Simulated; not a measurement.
# Sharvin conductance of Au (Fm-3m), part 2 of 3

Aim: how many channels does Au (Fm-3m) offer at the Fermi level, and how does that depend on direction?

unnamed code; plane-wave DFT, PBE, fully relativistic PAW files, spin-orbit coupling; ballistic transport by layer matching (Landauer), zero bias.

So far, lead conductance per cell (G₀): step 3 (current along the normal of (100)) 0.952.

## 4. Current along the normal of (110)

The cell is set up so that its first two vectors span the (110) plane. A perfect crystal passes every channel, so the count of right-moving states at the Fermi level is the result.

This run holds the same structure in another cell (b 2.878 → 4.070 Å, c 4.070 → 2.878 Å).

input.yaml reads:

```yaml
crystal:
  lattice:
    - [2.8779245994, 0.0, 0.0]
    - [0.0, 4.07, 0.0]
    - [0.0, 0.0, 2.8779245994]
  atoms:
    - { symbol: Au, position: [0.0, 0.0, 0.0] }
    - { symbol: Au, position: [0.5, 0.5, 0.5] }
hamiltonian:
  xc: pbe
  pseudopotentials: { kind: paw_fr }
scf:
  occupations: { method: methfessel_paxton, width: 0.1 }
magnetization:
  noncollinear: true
  spin_orbit: true
kpoints:
  mp_grid: { grid: [14, 10, 14] }
output:
  transmission:
    leads: [[0, 0]]
    kmesh: [26, 18]
    e_range: [-0.27, 0.27]
    de: 0.036
```

Run with:

```bash
dft run input.yaml --threads 2 --pin off --max-ram 4096MiB --backend cpu --events-out ev --progress --plain --runs-dir out
```

Numbers of over 12 decimals in the logs are rounded to 6 here.

The program printed:

```text
[...]
Crystal: 2 atoms, lattice volume = 33.710 Å³
Basis set: ecut = 420 eV, 673 PW (Γ)
Bands: 46, of which v1, the nominal top of the filled ones, is band 38 counted from 1 (37 counted from 0)
Symmetry: 32 space group operations + 32 with time reversal
[...]
k-points: 216 of 1960
Projection manifold: j_resolved (fully-relativistic pseudo-atomic orbitals)
[...]
SCF iter   1: F=—  HF=-26374.098462 eV  |F-HF|=—  |Δ(HF+E_count)|=         —  Δρ=6.91e-2  dr2=1.76e0  dr2_m=0.00e0 (ungated)  ethr=3.10e-3  |M|=0.00e0 ∫|m|=0.00e0 μB  |m|>n=0.0e0 m-floor=0.0e0 τ_xc=0.0e0  β_m=0.30  ⟨swp⟩=7.1  Hψ=21644  notcnv=0  defer=92
[...]
SCF iter   8: F=-26373.559799 eV  HF=-26373.559799 eV  |F-HF|=7.24e-10  |Δ(HF+E_count)|=   3.25e-8  S|Δr|=    0.00e0  Δρ=3.84e-6  dr2=3.36e-9  dr2_m=0.00e0 (ungated)  ethr=2.63e-10  |M|=0.00e0 ∫|m|=0.00e0 μB  |m|>n=0.0e0 m-floor=0.0e0 τ_xc=0.0e0  ⟨swp⟩=7.5  Hψ=14228  notcnv=0
SCF 1 converged in 8 iterations: F = -26373.559799 eV  dr2 = 3.36e-9
[...]
transmission: 56 of 560 steps passed
transmission: 112 of 560 steps passed
[...]
transmission: 560 of 560 steps passed
SCF converged after 8 iterations
[...]
Magnetization: |M| = 0.0000 μB,  M = (+0.0000, +0.0000, +0.0000) μB
Absolute magnetization: 0.0000 μB (∫|m|)
  site 0: m = (+0.0000, +0.0000, +0.0000) μB, |m| = 0.0000 μB  (R = 1.19 Å)
  site 1: m = (+0.0000, +0.0000, +0.0000) μB, |m| = 0.0000 μB  (R = 1.19 Å)
Free energy (F): -26373.559799 eV
[...]
Internal energy: -26373.559421 eV  (E = F + TS)
E sigma→0 (E₀):  -26373.559704 eV
Entropy (-TS):   -0.000377 eV (-0.189 meV/atom)
Fermi energy:    21.080302 eV
[...]
--- Band table (eV; the first three rows and the last of 216) ---
  k-point 0: bands = [... 34 lower, 18.9560, 18.9560, 19.9788, 19.9788, 21.7239, 21.7239, 26.8903, 26.8903, ... 4 higher]
  k-point 1: bands = [... 34 lower, 18.7778, 18.7778, 19.7678, 19.7678, 22.2740, 22.2740, 26.7494, 26.7494, ... 4 higher]
  k-point 2: bands = [... 34 lower, 18.5222, 18.5222, 19.4867, 19.4867, 23.3988, 23.3988, 26.2931, 26.2931, ... 4 higher]
  k-point 215: bands = [... 34 lower, 19.4035, 19.4035, 25.7627, 25.7627, 25.7627, 25.7627, 26.5610, 26.5610, ... 4 higher]
--- Transmission ---
  basis      : 101 plane waves across, 4 finite elements along
  points     : 140, standing for a mesh of 26 x 18
[...]
crystal 0  : Au2, at the sites [0, 0], period 2.8779 Å: whole cells are its period
[...]
filled         : 17.8 meV over the level at which it is neutral
    channels       : 2.782051e0 of both spins
[...]
slowest decay  : 0.0925 /Å at (0.0769, 0.4444)
```

Wall time 3.5 min (2 threads of AMD EPYC 9R45, shared host); peak memory 0.75 GiB; 6.8 min of CPU time.

This step gave:

```
cell area                                  : 11.71 Å²
ballistic conductance of the lead          : 9.22e14 S/m²
estimated errors of the lead's conductance : 0, 5.3, 0.3 % (band edges, k-mesh, distance from neutral)
lead conductance per cell                  : 1.393 G₀
```

Both spins together. Table of open channels, zone mean, lead by energy, zero at the Fermi level:

```
energy (eV)  open channels, zone mean, lead
     -0.270                            2.74
     -0.234                            2.74
     -0.198                            2.74
     -0.162                            2.76
     -0.126                            2.75
     -0.090                            2.75
     -0.054                            2.76
     -0.018                            2.76
      0.018                            2.78
      0.054                            2.85
      0.090                            2.83
      0.126                            2.83
      0.162                            2.82
      0.198                            2.80
      0.234                            2.82
      0.270                            2.82
```

Open channels over k1 and k2. At -0.0180 eV from the Fermi level (the log's summary may quote the solved energy on the other side of it), spin spinor.

Values, 12 rows by 16 columns, each cell a mean:
```
4.00 3.49 3.69 4.00 4.00 4.00 3.38 1.33 1.33 1.74 4.00 4.00 4.00 4.00 3.44 3.74
3.49 2.15 2.36 2.67 3.59 4.00 4.00 4.00 4.00 4.00 4.00 4.00 3.08 2.67 2.10 2.41
3.23 2.00 2.00 2.00 2.10 3.33 3.90 4.00 4.00 4.00 3.64 2.92 2.00 2.00 2.00 2.00
3.23 2.00 2.00 2.00 2.00 2.00 2.87 4.00 4.00 3.79 2.31 2.00 2.00 2.00 2.00 2.00
3.23 2.00 2.00 2.00 2.00 2.00 2.00 2.00 2.82 2.00 2.00 2.00 2.00 2.00 2.00 2.00
3.23 2.00 2.00 2.00 2.00 2.00 2.00 2.00 2.00 2.00 2.00 2.00 2.00 2.00 2.00 2.00
3.23 2.00 2.00 2.00 2.00 2.00 2.00 2.00 2.41 2.00 2.00 2.00 2.00 2.00 2.00 2.00
3.23 2.00 2.00 2.00 2.00 2.00 2.31 3.33 3.74 3.13 2.00 2.00 2.00 2.00 2.00 2.00
3.23 2.00 2.00 2.00 2.05 2.67 3.79 4.00 4.00 4.00 3.28 2.46 2.00 2.00 2.00 2.00
3.23 2.00 2.00 2.00 2.97 4.00 4.00 4.00 4.00 4.00 4.00 3.79 2.41 2.00 2.00 2.00
4.00 2.97 3.38 4.00 4.00 4.00 3.69 2.67 2.67 2.87 4.00 4.00 4.00 4.00 2.87 3.49
4.00 4.00 4.00 4.00 4.00 4.00 3.08 0.00 0.00 0.62 4.00 4.00 4.00 4.00 4.00 4.00
```
Columns: k1 (b1) from -0.5 to 0.462; rows upwards: k2 (b2) from -0.5 to 0.444.

Spin spinor, k parallel (0, 0); listed up to 1.5 Å⁻¹. The Im kz of the slowest decaying states by energy, zero at the Fermi level:

```
energy (eV)  decay 1 (Å⁻¹)  decay 2 (Å⁻¹)  decay 3 (Å⁻¹)  decay 4 (Å⁻¹)
     -0.270          0.142          0.506          0.550          0.808
     -0.234          0.141          0.510          0.551          0.810
     -0.198          0.140          0.513          0.551          0.812
     -0.162          0.139          0.517          0.551          0.814
     -0.126          0.138          0.521          0.552          0.816
     -0.090          0.136          0.524          0.552          0.818
     -0.054          0.134          0.527          0.552          0.820
     -0.018          0.132          0.531          0.553          0.822
      0.018          0.130          0.534          0.553          0.824
      0.054          0.128          0.537          0.553          0.826
      0.090          0.125          0.540          0.554          0.828
      0.126          0.122          0.543          0.554          0.830
      0.162          0.119          0.545          0.554          0.831
      0.198          0.116          0.548          0.554          0.833
      0.234          0.112          0.551          0.554          0.835
      0.270          0.108          0.553          0.555          0.836
```

Slowest decay crystal 0 over k1 and k2. At -0.0180 eV from the Fermi level (the log's summary may quote the solved energy on the other side of it), spin spinor.

Values, 12 rows by 16 columns, each cell a mean:
```
0.000 0.000 0.000 0.000 0.000 0.000 0.013 0.087 0.116 0.058 0.000 0.000 0.000 0.000 0.000 0.000
0.000 0.000 0.000 0.000 0.000 0.000 0.000 0.000 0.000 0.000 0.000 0.000 0.000 0.000 0.000 0.000
0.000 0.000 0.000 0.000 0.000 0.000 0.000 0.000 0.000 0.000 0.000 0.000 0.000 0.000 0.000 0.000
0.000 0.000 0.000 0.000 0.000 0.000 0.000 0.000 0.000 0.000 0.000 0.000 0.000 0.000 0.000 0.000
0.000 0.000 0.000 0.000 0.000 0.000 0.000 0.000 0.000 0.000 0.000 0.000 0.000 0.000 0.000 0.000
0.000 0.000 0.000 0.000 0.000 0.000 0.000 0.000 0.000 0.000 0.000 0.000 0.000 0.000 0.000 0.000
0.000 0.000 0.000 0.000 0.000 0.000 0.000 0.000 0.000 0.000 0.000 0.000 0.000 0.000 0.000 0.000
0.000 0.000 0.000 0.000 0.000 0.000 0.000 0.000 0.000 0.000 0.000 0.000 0.000 0.000 0.000 0.000
0.000 0.000 0.000 0.000 0.000 0.000 0.000 0.000 0.000 0.000 0.000 0.000 0.000 0.000 0.000 0.000
0.000 0.000 0.000 0.000 0.000 0.000 0.000 0.000 0.000 0.000 0.000 0.000 0.000 0.000 0.000 0.000
0.000 0.000 0.000 0.000 0.000 0.000 0.006 0.044 0.058 0.029 0.000 0.000 0.000 0.000 0.000 0.000
0.000 0.000 0.000 0.000 0.000 0.000 0.029 0.168 0.206 0.123 0.000 0.000 0.000 0.000 0.000 0.000
```
Columns: k1 (b1) from -0.5 to 0.462; rows upwards: k2 (b2) from -0.5 to 0.444.

The ballistic conductance of the lead is 9.2e14 S/m², 3.4 % over the 8.9e14 S/m² of the last finished run, within the error estimates, leads' steps apart, of 5 and 5.3 %.

## 5. Current along the normal of (111)

The cell is set up so that its first two vectors span the (111) plane. A perfect crystal passes every channel, so the count of right-moving states at the Fermi level is the result.

System of this step: Au. Symmetry: Fm-3m, No. 225, cubic system. Conventional cell: a = 4.070 Å, b = 4.070 Å, c = 4.070 Å, α = 90.00°, β = 90.00°, γ = 90.00°. Nearest to Au lie 12 Au at 2.88 Å. built on the (1 1 1) plane.

input.yaml, the sections that differ from step 4:

```yaml
crystal:
  lattice:
    - [2.8779245994, 0.0, 0.0]
    - [-1.4389622997, 2.4923558133, 0.0]
    - [0.0, 0.0, 7.0494467868]
  atoms:
    - { symbol: Au, position: [0.0, 0.0, 0.0] }
    - { symbol: Au, position: [0.3333333333, 0.6666666667, 0.3333333333] }
    - { symbol: Au, position: [0.6666666667, 0.3333333333, 0.6666666667] }
kpoints:
  mp_grid: { grid: [16, 16, 6] }
output:
  transmission:
    leads: [[0, 0]]
    kmesh: [30, 30]
    e_range: [-0.27, 0.27]
    de: 0.036
# hamiltonian, scf, magnetization: as in step 4
```

The program printed:

```text
[...]
Crystal: 3 atoms, lattice volume = 50.564 Å³
Basis set: ecut = 420 eV, 995 PW (Γ)
Bands: 70, of which v1, the nominal top of the filled ones, is band 57 counted from 1 (56 counted from 0)
Symmetry: 36 space group operations + 36 with time reversal
[...]
k-points: 162 of 1536
Projection manifold: j_resolved (fully-relativistic pseudo-atomic orbitals)
[...]
SCF iter   1: F=—  HF=-39561.149388 eV  |F-HF|=—  |Δ(HF+E_count)|=         —  Δρ=6.93e-2  dr2=2.65e0  dr2_m=0.00e0 (ungated)  ethr=3.10e-3  |M|=0.00e0 ∫|m|=0.00e0 μB  |m|>n=0.0e0 m-floor=0.0e0 τ_xc=0.0e0  β_m=0.30  ⟨swp⟩=6.5  Hψ=25146  notcnv=0  defer=244
[...]
SCF iter   8: F=-39560.340370 eV  HF=-39560.340370 eV  |F-HF|=9.39e-10  |Δ(HF+E_count)|=   4.34e-8  S|Δr|=    0.00e0  Δρ=4.04e-6  dr2=6.02e-9  dr2_m=0.00e0 (ungated)  ethr=1.75e-10  |M|=0.00e0 ∫|m|=0.00e0 μB  |m|>n=0.0e0 m-floor=0.0e0 τ_xc=0.0e0  ⟨swp⟩=8.2  Hψ=17697  notcnv=0
SCF 1 converged in 8 iterations: F = -39560.340370 eV  dr2 = 6.02e-9
[...]
transmission: 90 of 819 steps passed
transmission: 171 of 819 steps passed
[...]
transmission: 819 of 819 steps passed
SCF converged after 8 iterations
[...]
Magnetization: |M| = 0.0000 μB,  M = (+0.0000, +0.0000, +0.0000) μB
Absolute magnetization: 0.0000 μB (∫|m|)
  site 0: m = (+0.0000, +0.0000, +0.0000) μB, |m| = 0.0000 μB  (R = 1.19 Å)
  site 1: m = (+0.0000, +0.0000, +0.0000) μB, |m| = 0.0000 μB  (R = 1.19 Å)
  site 2: m = (+0.0000, +0.0000, +0.0000) μB, |m| = 0.0000 μB  (R = 1.19 Å)
Free energy (F): -39560.340370 eV
[...]
Internal energy: -39560.340925 eV  (E = F + TS)
E sigma→0 (E₀):  -39560.340509 eV
Entropy (-TS):   0.000555 eV (0.185 meV/atom)
Fermi energy:    21.037981 eV
[...]
--- Band table (eV; the first three rows and the last of 162) ---
  k-point 0: bands = [... 53 lower, 18.3091, 18.3091, 18.3091, 18.8442, 18.8442, 18.8442, 18.8442, 28.8081, ... 9 higher]
  k-point 1: bands = [... 53 lower, 18.0337, 18.5508, 18.5508, 18.6931, 18.6931, 19.1251, 19.1251, 26.7423, ... 9 higher]
  k-point 2: bands = [... 53 lower, 18.3050, 18.5041, 18.5041, 19.2959, 19.2959, 19.3282, 19.3282, 24.9985, ... 9 higher]
  k-point 161: bands = [... 53 lower, 19.0951, 23.7288, 23.7288, 23.7288, 23.7288, 24.6160, 24.6160, 25.2412, ... 9 higher]
--- Transmission ---
  basis      : 61 plane waves across, 9 finite elements along
  points     : 91, standing for a mesh of 30 x 30
[...]
crystal 0  : Au3, at the sites [0, 0], period 7.0494 Å: whole cells are its period
[...]
filled         : 20.4 meV under the level at which it is neutral
    channels       : 1.566667e0 of both spins
[...]
slowest decay  : 0.0154 /Å at (0.0667, 0.0333)
```

The job ended after 2.3 min (2 threads; peak memory 0.99 GiB).

Numbers from this step:

```
free energy                                : -39560.3404 eV
energy at zero smearing                    : -39560.3405 eV
Fermi energy                               : 21.04 eV
cell area                                  : 7.173 Å²
ballistic conductance of the lead          : 8.54e14 S/m²
estimated errors of the lead's conductance : 0, 4, 0.3 % (band edges, k-mesh, distance from neutral)
lead conductance per cell                  : 0.7910 G₀
```

Both spins together. Open channels, zone mean, lead against energy, zero at the Fermi level:

```
energy (eV)  open channels, zone mean, lead
     -0.270                            1.51
     -0.234                            1.57
     -0.198                            1.57
     -0.162                            1.59
     -0.126                            1.57
     -0.090                            1.59
     -0.054                            1.59
     -0.018                            1.59
      0.018                            1.57
      0.054                            1.57
      0.090                            1.57
      0.126                            1.58
      0.162                            1.61
      0.198                            1.61
      0.234                            1.58
      0.270                            1.67
```

Open channels over k1 and k2. At -0.0180 eV from the Fermi level (the log's summary may quote the solved energy on the other side of it), spin spinor.

Ten even steps from '_' (0.00) to '@' (2.00), each cell a mean:
```
@@@@@@@@@@@@@@@@@@@@@@@@@@@@@@@@@@@@@@__________________##@@
@@@@@@@@@@@@@@@@@@@@@@@@@@@@@@@@@@@@@@____________________==
@@@@@@@@@@@@@@@@@@@@@@@@@@@@@@@@@@@@@@##____________________
@@@@@@@@@@@@@@@@@@@@@@@@@@@@@@@@@@@@@@@@@@--________________
@@@@@@@@@@@@@@@@@@@@@@@@@@@@@@@@@@@@@@@@@@@@**______________
@@@@@@@@@@@@@@@@@@@@@@@@@@@@@@@@@@@@@@@@@@@@@@%%..__________
@@@@@@@@@@@@@@@@@@@@@@@@@@@@@@@@@@@@@@@@@@@@@@@@@@--________
@@@@@@@@@@@@@@@@@@@@@@@@@@@@@@@@@@@@@@@@@@@@@@@@@@@@**______
@@@@@@@@@@@@@@@@@@@@@@@@@@######@@@@@@@@@@@@@@@@@@@@@@@@@@@@
@@@@@@@@@@@@@@@@@@@@@@@@@@______++@@@@@@@@@@@@@@@@@@@@@@@@@@
@@@@@@@@@@@@@@@@@@@@@@@@@@________::@@@@@@@@@@@@@@@@@@@@@@@@
@@@@@@@@@@@@@@@@@@@@@@@@@@@@::______@@@@@@@@@@@@@@@@@@@@@@@@
@@@@@@@@@@@@@@@@@@@@@@@@@@@@@@++++++@@@@@@@@@@@@@@@@@@@@@@@@
@@......@@@@@@@@@@@@@@@@@@@@@@@@@@@@@@@@@@@@@@@@@@@@@@@@@@@@
@@________**@@@@@@@@@@@@@@@@@@@@@@@@@@@@@@@@@@@@@@@@@@@@@@@@
@@__________--@@@@@@@@@@@@@@@@@@@@@@@@@@@@@@@@@@@@@@@@@@@@@@
@@____________..%%@@@@@@@@@@@@@@@@@@@@@@@@@@@@@@@@@@@@@@@@@@
@@________________++@@@@@@@@@@@@@@@@@@@@@@@@@@@@@@@@@@@@@@@@
@@__________________--@@@@@@@@@@@@@@@@@@@@@@@@@@@@@@@@@@@@@@
@@..____________________@@@@@@@@@@@@@@@@@@@@@@@@@@@@@@@@@@@@
@@@@==__________________@@@@@@@@@@@@@@@@@@@@@@@@@@@@@@@@@@@@
@@@@@@##################@@@@@@@@@@@@@@@@@@@@@@@@@@@@@@@@@@@@
```
Columns: k1 (b1) from -0.5 to 0.467; rows upwards: k2 (b2) from -0.5 to 0.467.

Spin spinor, k parallel (0, 0); listed up to 1.5 Å⁻¹. The Im kz of the slowest decaying states by energy, zero at the Fermi level:

```
energy (eV)  decay 1 (Å⁻¹)  decay 2 (Å⁻¹)  decay 3 (Å⁻¹)  decay 4 (Å⁻¹)
     -0.270          0.147          0.535          0.587          0.849
     -0.234          0.149          0.540          0.591          0.851
     -0.198          0.150          0.545          0.594          0.853
     -0.162          0.152           0.55          0.598          0.855
     -0.126          0.153          0.555          0.601          0.857
     -0.090          0.155          0.559          0.605          0.858
     -0.054          0.156          0.564          0.608          0.860
     -0.018          0.157          0.568          0.611          0.862
      0.018          0.158          0.573          0.614          0.863
      0.054          0.160          0.577          0.618          0.865
      0.090          0.161          0.581          0.621          0.866
      0.126          0.162          0.585          0.624          0.868
      0.162          0.162          0.589          0.627          0.869
      0.198          0.163          0.593          0.630          0.870
      0.234          0.164          0.597          0.633          0.872
      0.270          0.165          0.601          0.635          0.873
```

Slowest decay crystal 0 over k1 and k2. At -0.0180 eV from the Fermi level (the log's summary may quote the solved energy on the other side of it), spin spinor.

Ten even steps from '_' (0.000) to '@' (0.711), each cell a mean:
```
______________________________________::--==**%%**++==::____
______________________________________::==**%%%%@@%%##++==..
________________________________________--**%%@@@@@@@@##++--
__________________________________________--##%%@@@@@@@@%%++
____________________________________________::%%%%@@@@@@%%##
______________________________________________..++##%%%%##++
__________________________________________________::++++++==
____________________________________________________..----::
____________________________________________________________
__________________________......____________________________
__________________________..::::....________________________
____________________________........________________________
____________________________________________________________
__..::..____________________________________________________
__--++++==..________________________________________________
__++######**--______________________________________________
__##%%%%@@%%%%##____________________________________________
__++%%@@@@@@@@%%**..________________________________________
__--**%%@@@@@@@@%%++::______________________________________
__..==**##%%@@@@%%**==::____________________________________
____..--==**##%%**++==::____________________________________
__________....::....________________________________________
```
Columns: k1 (b1) from -0.5 to 0.467; rows upwards: k2 (b2) from -0.5 to 0.467.

The ballistic conductance of the lead is 8.5e14 S/m², 7.3 % under the 9.2e14 S/m² of the last finished run, no more than the error estimates, leads' steps apart, of 5.3 and 4 % together.

(Part 2 of 3 ends here.)

[Logs are printed without paths, hosts, clocks, repeated set-up lines and the standing remarks that a program may print on its own settings, such as how far it seeks lower states.]

[Hosts, paths, dates, database ids (printed as entryN), source tags and the programs' standing remarks are cut or masked in the printed files.]
